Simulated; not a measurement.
# LiF (Griceite, Fm-3m): ε∞ along the axis against strain, fitted and tested on a withheld row

System: LiF (Griceite, Fm-3m), 1 Li and 1 F in the cell. From the study “LiF (Griceite, Fm-3m) under uniaxial strain along [001]”.

Method: DFT PBE, scalar-relativistic, plane waves, PAW; PAW set soft_1. Settings shared by all rows: cutoff 420 eV. Only the zone centre was solved, so an instability at another wavevector cannot show here.

Stress is positive in compression; energies are extrapolated to zero smearing, and E0 is that at rest; the edges not held and the atoms are relaxed in each cell.

Computed values, one withheld:

```
strain (%)  ε∞ along the axis
        -4             2.0327
        -3             2.0372
        -2             2.0413
        -1             2.0450
         0             2.0484
         1             2.0513
         2             2.0538
         3                  ?
         4             2.0578
```

Choose a law, fit it, and give the withheld ε∞ along the axis (strain = 3 %).

**Law.** No simple law fixes how ε∞ follows the strain; it is smooth while the state stays the same, so a cubic is fitted. In symbols, ε∞ = c0 + c1 x + c2 x² + c3 x³, x in %.

**Fit.** Least squares on 8 rows gives c0 = 2.04835, c1 = 0.0031296, c2 = -1.9423e-4 and c3 = 4.7847e-7.

```
strain (%)  computed      fit  computed − fit
        -4    2.0327  2.03269         0.00001
        -3    2.0372  2.03720         0.00000
        -2    2.0413  2.04131        -0.00001
        -1    2.0450  2.04503        -0.00003
         0    2.0484  2.04835         0.00005
         1    2.0513  2.05129         0.00001
         2    2.0538  2.05384        -0.00004
         4    2.0578  2.05779         0.00001
```

At zero strain ε∞ changes by 0.153 % for each percent of strain.

**Prediction.** At strain = 3 % the law predicts 2.05600. The computed value is 2.0560, within one unit of its last digit of the prediction. The row lies between fitted rows, so this is an interpolation. The miss is of the size of the rounding of the printed values.

Wall times in the study that this comes from, which may hold more runs than are used here (PBE, LiF, 2 atoms, cutoff 420 eV), all on 4 threads of Intel Xeon at 2.70GHz, shared host:

| run | k-mesh | runs | wall time |
| --- | --- | --- | --- |
| cell relaxation | 10×10×10 | 1 | 2.3 s |
| cell relaxation | 12×12×12 | 9 | 1.7 to 4.7 s each |
| DFPT phonons | 12×12×12 | 9 | 4.4 to 14 s each |

[Logs are printed without paths, hosts, clocks, repeated set-up lines and the standing remarks that a program may print on its own settings, such as how far it seeks lower states.]

[Hosts, paths, dates, database ids (printed as entryN), source tags and the programs' standing remarks are cut or masked in the printed files.]
